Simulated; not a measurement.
## InP: B_T against temperature, fitted and tested on a withheld row

The database entry behind the starting cell differs from later determinations by our own check (0.1 to 0.3 % short, probably kX units), so it need not match the best structure at ambient conditions.

System: InP, 1 In and 1 P in the cell, space group F-43m. Cell as run: a = 4.168, b = 4.168, c = 4.168 Å, angles 60.0, 60.0, 60.0°, 2 atoms. From the study “Quasi-harmonic thermodynamics of InP (F-43m)”.

Method: DFT PBE+D3(BJ), scalar-relativistic, plane waves, PAW. Settings shared by all rows: cutoff 487.2 eV, 12×12×12 k-mesh, fixed occupations, menu sort level, 4×4×4 q-mesh. The program's warnings: phonon interpolation lacks quadrupole term and thermal expansion settings.

Quasi-harmonic; a, b, c are the run's own cell vectors.

The table, with one value held back:

```
temperature (K)  B_T (GPa)
              0      64.13
             50      64.05
            100      63.79
            150      63.42
            200      63.00
            250      62.55
         298.15      62.11
            300      62.10
            350      61.64
            400      61.17
            450      60.71
            500      60.24
            550      59.78
            600          ?
            650      58.85
            700      58.38
            750      57.92
            800      57.46
```

Choose a law, fit it, and give the withheld B_T (temperature = 600 K).

**Law.** Once most modes are excited, both the growth of the volume and the vibrations' own part of the curvature go almost in proportion to T, so B_T is close to a straight line. Only rows from 300 K up are used. In symbols, B_T = c0 + c1 τ, τ = T/100 K, with B_T in GPa.

**Fit.** Least squares on 10 rows: the means are 5.45 for τ and 59.825 for the value; the sums about the means are Sxx = 27.225 and Sxy = -25.2925. So c1 = Sxy/Sxx = -0.92902 and c0 = 59.825 − c1 × 5.45 = 64.8881.

```
temperature (K)    τ  computed     fit  computed − fit
            300    3     62.10  62.101          -0.001
            350  3.5     61.64  61.637           0.003
            400    4     61.17  61.172          -0.002
            450  4.5     60.71  60.708           0.002
            500    5     60.24  60.243          -0.003
            550  5.5     59.78  59.778           0.002
            650  6.5     58.85  58.849           0.001
            700    7     58.38  58.385          -0.005
            750  7.5     57.92  57.920           0.000
            800    8     57.46  57.456           0.004
```

The modulus falls by 0.929 GPa for each 100 K, 1.5 % of its value at 300 K.

**Prediction.** At temperature = 600 K, τ = 6, so the law predicts 59.314 GPa. The computed value is 59.31 GPa, within one unit of its last digit of the prediction. The row lies between fitted rows, so this is an interpolation. The miss is of the size of the rounding of the printed values.

Measured cost: 36 min on 4 threads of Intel Xeon at 2.70GHz, shared host (DFPT phonons and thermal expansion, PBE+D3(BJ), InP, 2 atoms, k-mesh 12×12×12, cutoff 487.2 eV, q-mesh 4×4×4).

[Logs are printed without paths, hosts, clocks, repeated set-up lines and the standing remarks that a program may print on its own settings, such as how far it seeks lower states.]

[Hosts, paths, dates, database ids (printed as entryN), source tags and the programs' standing remarks are cut or masked in the printed files.]

[A step with changed settings may run another functional than the one named; its input shows which.]

[Pressures of single members of a volume series are the stress at the run's cutoff; with an incomplete basis they can lie off −dE/dV of the same runs, and they are not shown converged.]
